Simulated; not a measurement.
# Charge state 0 of Na_Al in AlN (F-43m), part 2 of 2

How does the lattice of AlN (F-43m) respond to Na_Al at charge 0, and which states lie at the filling edge? The model is a cell of 54 host atoms with 1 Al taken out and 1 Na put in.

Plane-wave PAW DFT, r2SCAN; relaxation and single points of a defect supercell.

So far: Set-up; Relaxing the atoms, r2SCAN.

## Step 3: Single point on the relaxed structure

Level of this step: plane-wave PAW DFT, r2SCAN; single point of a neutral defect supercell on the structure relaxed with r2SCAN; PAW set soft_1.

The relaxed structure is kept and the sampling changed to a 2×2×2 shifted mesh. This run also reports how far each state near the gap is spread, and the spin density at the nuclei.

The sampling is now a 2×2×2 shifted mesh.

q0_M2.point/input.yaml reads:

```yaml
crystal:
  checkpoint: "../q0_M2.relax.run"
  host: checkpoint
basis:
  ecutwfc: 500
  xc_grid: 2
hamiltonian:
  xc: r2scan
  pseudopotentials: { kind: paw, paw: { folder: soft_1 } }
kpoints:
  mp_grid: { grid: [2, 2, 2], shift: [0.5, 0.5, 0.5] }
magnetization:
  spin_polarized: true
  initial_magnetization: 2
  spin_locking: { lock_magnetization: hard }
scf:
  occupations: { method: fermi_dirac, width: 0.01 }
  max_iter: 60
output:
  forces: true
  eigenvalues: true
  charged_corrections:
    epsilon: 4.64
    static_epsilon: 8.51
    defect_position: [0.333333, 0.666667, 0.666667]
  eigenstates: { localisation: true }
  populations: true
  efg: {}
  band_densities: [{ bands: [v1, v1] }, { bands: [c1, c1] }]
  write_density: true
  write_potential: true
  volumetric_format: npy
checkpoint:
  read: "../q0_M2.relax.run"
  write: "../q0_M2.point.run"
  compress: false
  write_wavefunctions: false
  write_every: 100000
```

The run is started by

```console
> dft run input.yaml --threads 4 --pin off --max-ram 7536MiB --backend cpu --events-out ev --progress --plain --runs-dir out
```

Numbers of over 12 decimals in the logs are rounded to 6 here.

Output:

```text
[...]
crystal.checkpoint: the structure is that of <dir>, a `relax` run, at its step 7: its result, under r2scan at a charge of 0 e; 54 atoms read, 0 with a starting moment; crystal.structure_sha256 for this input is
[...]
Crystal: 54 atoms, lattice volume = 563.102 Å³
Basis set: ecut = 500 eV, 14331 PW (Γ), exchange–correlation on 144×144×144 points (8 copies of the dense FFT grid, shifted against one another)
Bands: 166, of which v1, the nominal top of the filled ones, is band 111 counted from 1 (110 counted from 0)
Symmetry: 1 space group operations
[...]
k-points: 4 of 8 (time reversal used)
[...]
Stability of the state it starts from, as read at its close in the collinear treatment: not read, because the mixer in use, unlike msr1, does not test its closes by its own steps (another_mixer); its run was given moments
Starting moments: Σ|m| = 2 μB on 54 of 54 sites; this step starts from the density that it was given
[...]
SCF iter  14: F=-26008.520561 eV  HF=-26008.520561 eV  |F-HF|=2.86e-9  |Δ(HF+E_count)|=   1.73e-8  Δρ=9.00e-7 (↑8.78e-7 ↓9.00e-7)  dr2=9.18e-9  dr2_τ=1.37e-10  dr2_m=3.79e-10  M=2.000 μB ∫|m|=2.260 μB  ethr=3.20e-11  ⟨swp⟩=6.5  Hψ=5780  notcnv=0
SCF 1 converged in 14 iterations: F = -26008.520561 eV  dr2 = 9.18e-9
[...]
this state was not tested for a lower state beside it, because the mixer in use, unlike msr1, does not test its closes by its own steps (another_mixer; see scf.mixing.algorithm and scf.lower_state_search)
SCF converged after 14 iterations
Magnetization: 2.0000 μB (112.0000 up, 110.0000 down)
Absolute magnetization: 2.2645 μB (∫|ρ↑−ρ↓|, with the PAW one-centre terms)
[...]
Per-site moments (μB) at R_I (Å): [(-1.2877340112101337e-5, 0.779918), (-0.000321345, 0.779679), (-4.98799875569112e-6, 0.779679), [... 51 left out ...]
Free energy (F): -26008.520561 eV
[...]
Internal energy: -26008.520561 eV  (E = F + TS)
E sigma→0 (E₀):  -26008.520561 eV
Entropy (-TS):   -0.000000 eV (-0.000 meV/atom)
Fermi energy:    7.573412 (↑ 8.951059, ↓ 7.573412) eV
[...]
--- Forces (eV/Å), atoms counted from 1 ---
  atom   1  Al     0.09501101     0.02207670     0.01770920
  atom   2  N     -0.09350159    -0.05339105    -0.05407113
  [... 10 atoms left out ...]
  atom  13  Al    -0.05255781    -0.25423549     0.01284043
  [... 4 atoms left out ...]
  atom  18  N     -0.06833457     0.08164707     0.08978772
  [... 4 atoms left out ...]
  atom  23  Al     0.33020698    -0.54333757     0.32740862
  [... 1 atom left out ...]
  atom  25  Al    -0.25353367    -0.04911314     0.00331865
  [... 4 atoms left out ...]
  atom  30  N      0.08768428    -0.07654494     0.09050947
  atom  31  Al     0.33393658     0.32861388    -0.53432295
  [... 2 atoms left out ...]
  atom  34  N      0.08903779     0.08021689    -0.06907401
  atom  35  Na    -0.08267949    -0.06033145    -0.07793123
  atom  36  N     -0.02271577    -0.02652925    -0.02396908
  [... 16 atoms left out ...]
  atom  53  Al    -0.53676803     0.32985885     0.33284538
  [... 1 atom left out ...]
  max |Σ_I F_I| component: 1.78e-2 eV/Å
--- PAW observables at the nuclei: V_zz in 10²¹ V/m², potentials from the cell's mean, atoms counted from 1 ---
  [... 24 lines on atoms farther from the defect left out ...]
  atom  13  Al V_zz =    -0.990223   η = 0.7512   by run symmetry: allowed
            electrostatic potential = -1230.935261 V   contact ρ = 10108.329300 e/Å³   contact ρ_s (e/Å³): all electrons -0.128956, valence -0.126110
  [... 8 lines on atoms farther from the defect left out ...]
  atom  18  N  V_zz =    +4.802410   η = 0.0025   by run symmetry: allowed
[...]
atom  23  Al V_zz =    -1.682662   η = 0.3207   by run symmetry: allowed
[...]
atom  25  Al V_zz =    -0.990300   η = 0.7176   by run symmetry: allowed
[...]
atom  30  N  V_zz =    +4.672942   η = 0.0022   by run symmetry: allowed
[...]
atom  31  Al V_zz =    -1.691666   η = 0.2965   by run symmetry: allowed
[...]
atom  34  N  V_zz =    +4.808660   η = 0.0019   by run symmetry: allowed
[...]
atom  35  Na V_zz =    -0.513814   η = 0.0328   by run symmetry: allowed
[...]
atom  36  N  V_zz =    +1.054061   η = 0.0029   by run symmetry: allowed
[...]
atom  53  Al V_zz =    -1.692826   η = 0.2987   by run symmetry: allowed
[...]
--- Band table (eV; the first three rows and the last of 8) ---
[...]
[... further k-points left out ...]
--- Löwdin populations: 54 sites ---
  site symbol       q [e]    m [muB]
     0     Al      1.8870     0.0001
     1      N      6.0454    -0.0004
  [... 10 atoms left out ...]
    12     Al      1.9019    -0.0177
  [... 4 atoms left out ...]
    17      N      5.9348     0.5158
  [... 4 atoms left out ...]
    22     Al      1.9000    -0.0080
  [... 1 atom left out ...]
    24     Al      1.9020    -0.0174
  [... 4 atoms left out ...]
    29      N      5.9389     0.5060
    30     Al      1.8999    -0.0081
  [... 2 atoms left out ...]
    33      N      5.9346     0.5160
    34     Na      8.2112    -0.0125
    35      N      6.0670     0.2265
  [... 16 atoms left out ...]
    52     Al      1.8999    -0.0081
  [... 1 atom left out ...]
  spilling = 0.007717 (of n_electrons = 222.000000)
--- Band densities, each state counted as filled ---
  window                                       electrons  max residual (eV)  cut levels
  bands: [v1, v1]                    1.000000 + 1.000000             2.0e-4           0
  bands: [c1, c1]                    1.000000 + 1.000000             1.8e-4           0
```

Elapsed: 3.7 min, on 4 threads of Arm Neoverse N1, shared host; peak memory 3 GiB.

Under r2SCAN at a 2×2×2 shifted mesh the largest force component on this structure is 0.54 eV/Å, so it isn't at rest in these settings.

States next to the filling edge at the first k-point, on the run's own zero (eigenstates.tsv). The participation number counts the atoms that a state is spread over, of 54; bands count from 0.

```csv
spin,band,energy (eV),occupation,participation,largest share on,share
down,104,6.314,1.00,27.9,N24,0.07
down,105,6.315,1.00,27.9,N36,0.07
down,106,6.364,1.00,17.3,N20,0.11
down,107,6.478,1.00,29.7,N38,0.06
down,108,6.478,1.00,29.8,N38,0.06
down,109,7.424,1.00,4.8,N36,0.42
down,110,8.046,0.00,4.4,N30,0.43
down,111,8.054,0.00,4.3,N34,0.33
down,112,11.747,0.00,48.4,Al9,0.03
down,113,11.881,0.00,48.1,Al9,0.04
down,114,11.881,0.00,48.1,Al9,0.04
up,106,6.237,1.00,27.2,N16,0.07
up,107,6.415,1.00,25.2,N38,0.07
up,108,6.416,1.00,25.2,N38,0.07
up,109,6.679,1.00,4.1,N36,0.47
up,110,6.692,1.00,8.5,N34,0.21
up,111,6.701,1.00,7.7,N30,0.30
up,112,11.724,0.00,48.6,Al9,0.03
up,113,11.873,0.00,48.1,Al9,0.04
up,114,11.873,0.00,48.0,Al9,0.04
up,115,11.957,0.00,52.9,N38,0.02
up,116,12.593,0.00,45.8,Al15,0.03
```

Under r2SCAN at the first k-point of a 2×2×2 shifted mesh, the highest filled state is spin down, spread over 5 of 54 atoms, and the lowest empty one, 0.62 eV above it, is spin down, spread over 4 of 54 atoms.

Valence electrons by atom (Löwdin), nearest atoms first, with the excess over far atoms of the same element, which can also hold differences between inequivalent host sites (the log counts sites from 0):

```csv
atom,distance from the centre (Å),electrons,excess
Na35,0.07,8.211,-
N36,2.08,6.067,0.025
N18,2.19,5.935,-0.107
N30,2.19,5.939,-0.103
N34,2.20,5.935,-0.107
Al31,3.07,1.900,0.017
Al23,3.07,1.900,0.017
Al53,3.08,1.900,0.017
```

The largest moments in the atoms' spheres: N34 0.35, N18 0.35, N30 0.34, N36 0.15, N50 0.07, N42 0.07 μB.

Contact couplings A = (2/3) μ0 ge μB gN μN ρs / (2S h), for each element's most abundant magnetic isotope:

```csv
atom,isotope,distance from the centre (Å),contact spin density (e/Å³),A (MHz)
Na35,23Na,0.07,-0.171,-15.0
Al21,27Al,3.13,-0.129,-11.2
Al5,27Al,3.12,-0.129,-11.2
Al51,27Al,3.13,-0.129,-11.1
Al13,27Al,3.12,-0.129,-11.1
Al25,27Al,3.12,-0.127,-11.0
Al47,27Al,3.13,-0.127,-11.0
N18,14N,2.19,0.429,10.3
N34,14N,2.20,0.428,10.2
Al17,27Al,3.14,-0.118,-10.2
```

Spin density in the ac plane at fractional y = 0.667, through the centre, with atoms of Al and Na within 0.45 Å of it.

Values in e/Å³, 13 rows by 16 columns, each cell a mean:
```
-0.002 -0.001  0.000  0.000  0.000  0.000  0.000  0.000  0.000  0.000  0.000  0.000  0.000 -0.001 -0.002 -0.001
-0.002  0.002  0.006  0.000 -0.001  0.002  0.000  0.002  0.001 -0.001  0.000  0.000  0.001  0.000 -0.001  0.005
 0.000  0.035  0.052  0.011  0.000  0.006  0.026  0.015  0.003  0.000  0.001  0.005  0.003  0.005 -0.001  0.002
-0.004  0.013  0.051  0.020  0.007  0.011  0.014  0.026  0.004 -0.001  0.000  0.004  0.003  0.004  0.003  0.000
 0.000  0.000  0.006  0.006  0.006  0.032  0.008  0.002  0.002 -0.001  0.000  0.000  0.000  0.000  0.001  0.000
 0.000  0.000  0.000 -0.001  0.000  0.005  0.009  0.004  0.000 -0.001  0.000  0.000  0.000  0.000  0.000  0.000
 0.000  0.000  0.000  0.000  0.001  0.014  0.052  0.048  0.010  0.000  0.000  0.000  0.000  0.000  0.000  0.000
 0.000  0.000  0.000  0.000  0.000  0.000  0.016  0.036  0.007 -0.002  0.000  0.000  0.000  0.000  0.000  0.000
 0.000  0.000  0.000  0.000  0.000  0.000 -0.003  0.001  0.003 -0.002 -0.001  0.000  0.000  0.000  0.000  0.000
 0.000  0.000  0.000  0.000  0.000  0.001  0.000  0.000  0.002  0.000 -0.001  0.003  0.001  0.000  0.000  0.000
 0.000  0.000  0.000  0.000  0.000  0.000  0.005  0.004  0.000 -0.001  0.001  0.010  0.006 -0.001  0.000  0.000
 0.000  0.000  0.000  0.000  0.000  0.001  0.003  0.004  0.001  0.000  0.000  0.003  0.004  0.006  0.002  0.000
 0.000  0.000  0.000  0.000  0.000  0.000  0.003  0.005  0.001  0.000  0.000  0.000  0.002  0.009  0.005  0.000
```
Columns run along a (9.3 Å), rows up along c (9.3 Å). Atoms in or near the plane, at fractional coordinates: Al at (0.00, 0.00), Al at (0.00, 0.33), Al at (0.00, 0.66), Al at (0.34, 0.00), Al at (0.33, 0.33), Na at (0.33, 0.66), Al at (0.67, 0.00), Al at (0.67, 0.33), Al at (0.66, 0.67).

Electrostatic potential energy in the ac plane at fractional y = 0.667, through the centre, with atoms of Al and Na within 0.45 Å of it. With pseudopotentials it is smooth inside the atoms' cores, unlike the true potential.

Ten even steps from '_' (-8 eV) to '@' (16 eV), each cell a mean:
```
%%++__--****==..**@@==..++****::::##%%..::**##++..--
....__--**##**--..::....==**##++::....__::++####++::
==--==++**####**++--::--++######**==::::==**######**
**++****##########**++++**####**##****++++**########
**====**####****####**--==****====****::..++**++++++
--====**##**++--==**##++--++==..__..==--__::++::__..
::::++**##**::____..++##****--..++==..--====++..::++
@@--::**##**--______..**####==..##@@**..==****::::@@
%%==..==**##++..______==####**::::####..::****==..==
::..__==**##**++::____==**####++::....__::**##**==..
--::--++**######**++++**########**==----==**####**++
**++++**####**################********++++####******
**++::::****++++****##**####**++++****--..++**++==++
::==::..==++::....==**==++**==..__::==--__::++--__..
--..====++==__::--::--====++==__--==::--====++::..==
@@==::++**++..==@@##..--****++..++@@##..==****--..%%
%%++..--****--..**@@--..++##**--::##%%::..****++..--
....__--**##**--..::....++####**--..::....++****==..
--::--++**####**==::::--++######**==::::==****##**++
**++++**####********++++**##########**++++**********
**++..::****++++++**==..==****++++****--::++**++====
::==::__==++::__..--==....++==..__::==--__--++::____
--..====++++..::==::::====++--__==--..--==++++..::**
@@==..++**++..==@@%%::--****==..##@@**..==****--::%%
```
Columns run along a (9.3 Å; values clipped at the 3rd and 97th percentile), rows up along c (9.3 Å). Atoms in or near the plane, at fractional coordinates: Al at (0.00, 0.00), Al at (0.00, 0.33), Al at (0.00, 0.66), Al at (0.34, 0.00), Al at (0.33, 0.33), Na at (0.33, 0.66), Al at (0.67, 0.00), Al at (0.67, 0.33), Al at (0.66, 0.67).

Valence density in the ac plane at fractional y = 0.667, through the centre, with atoms of Al and Na within 0.45 Å of it. It is the smooth field of the valence electrons, not physical close to the nuclei.

Values in e/Å³, 13 rows by 16 columns, each cell a mean:
```
 0  0  0  0  0  0  0  0  0  0  0  0  0  0  0  0
 1  0  0  0  0  0  1  0  0  0  0  0  0  0  0  0
 1  1  0  0  0  0  1  1  1  0  0  1  1  1  0  0
 0  1  0  0  3  5  1  1  1  0  0  0  1  1  0  0
 0  0  0  0  3 14  4  0  0  0  0  0  0  0  0  0
 0  0  0  0  0  1  1  0  0  0  0  0  0  0  0  0
 1  1  1  0  0  0  0  0  0  0  0  1  1  0  0  0
 0  1  1  1  0  0  1  1  1  0  0  0  1  1  0  0
 0  0  0  0  0  0  0  0  0  0  0  0  0  0  0  0
 0  0  0  0  0  0  0  0  0  0  0  0  0  0  0  0
 0  1  0  0  0  0  1  1  0  0  0  1  1  0  0  0
 0  1  1  0  0  0  1  1  1  0  0  1  1  1  0  0
 0  0  1  0  0  0  0  1  1  0  0  0  1  1  0  0
```
Columns run along a (9.3 Å), rows up along c (9.3 Å). Atoms in or near the plane, at fractional coordinates: Al at (0.00, 0.00), Al at (0.00, 0.33), Al at (0.00, 0.66), Al at (0.34, 0.00), Al at (0.33, 0.33), Na at (0.33, 0.66), Al at (0.67, 0.00), Al at (0.67, 0.33), Al at (0.66, 0.67).

From the caveats of place-levels on the r2SCAN run of this state at a 2×2×2 shifted mesh, each cut to its opening words:

- charge 0 (2 μB): its alignment with the host at atomic sites is doubtful: the mean over the far sites moves by +0.0685 eV from their farther parts to their nearer, more than [...]
- charge 0 (2 μB): flagged: stability check not made

## Step 4: Results

| Property | Result |
| --- | --- |
| charge | 0 |
| total moment | 2.00 μB, locked in the input |
| energy gained in the first finished relaxation of this state as set up | 4.39 eV, from the randomly displaced start |
| largest displacement from the ideal sites | 0.30 Å |
| neighbours of Na35 | N 2.15, N 2.17, N 2.17, N 2.17, Al 3.09, Al 3.09, Al 3.09, Al 3.12, Al 3.12, Al 3.13, Al 3.13, Al 3.13, Al 3.13, Al 3.13 Å |
| move of Na35 off its site | 0.07 Å |
| highest filled state at the first k-point | spin down, spread over 5 of 54 atoms |
| lowest empty state at the first k-point | 0.62 eV above it, spin down, spread over 4 of 54 atoms |
| largest moment in an atom's sphere | 0.35 μB on N34; 2 others come within a tenth of that |

**Reading.** At charge 0 the cell relaxes by 4.39 eV from its start (a figure that depends in part on that start) in its first finished relaxation; after the last one (r2SCAN) atoms stand up to 0.30 Å from the ideal sites; at the first k-point the highest filled state is spread over 5 of 54 atoms and the lowest empty one lies 0.62 eV above it. place-levels (r2SCAN) holds charge 0 at 2 μB (lowest) and 0 μB (0.47 eV over the lowest), and puts (+1/0) at 0.64 eV and (0/−1) at 1.37 eV above the valence top, with a gap of 3.92 eV. The energy fell by 4.390 eV from the randomly displaced start; against the sites as typed, N18 ends farthest off, by 0.30 Å, once the mean shift is taken out. What this leaves open: r2SCAN makes the gap too small and tends to spread out bound carriers; force components of up to 0.54 eV/Å remain in a run at the final settings.

[Logs are printed without paths, hosts, clocks, repeated set-up lines and the standing remarks that a program may print on its own settings, such as how far it seeks lower states.]

[Hosts, paths, dates, database ids (printed as entryN), source tags and the programs' standing remarks are cut or masked in the printed files.]

[A defect's name tells the site on which it was built; relaxed atoms can leave that site.]

[For some hosts the program warned that the k-mesh of the response run may be too coarse for force constants and the static dielectric constant; such warnings are not shown here.]
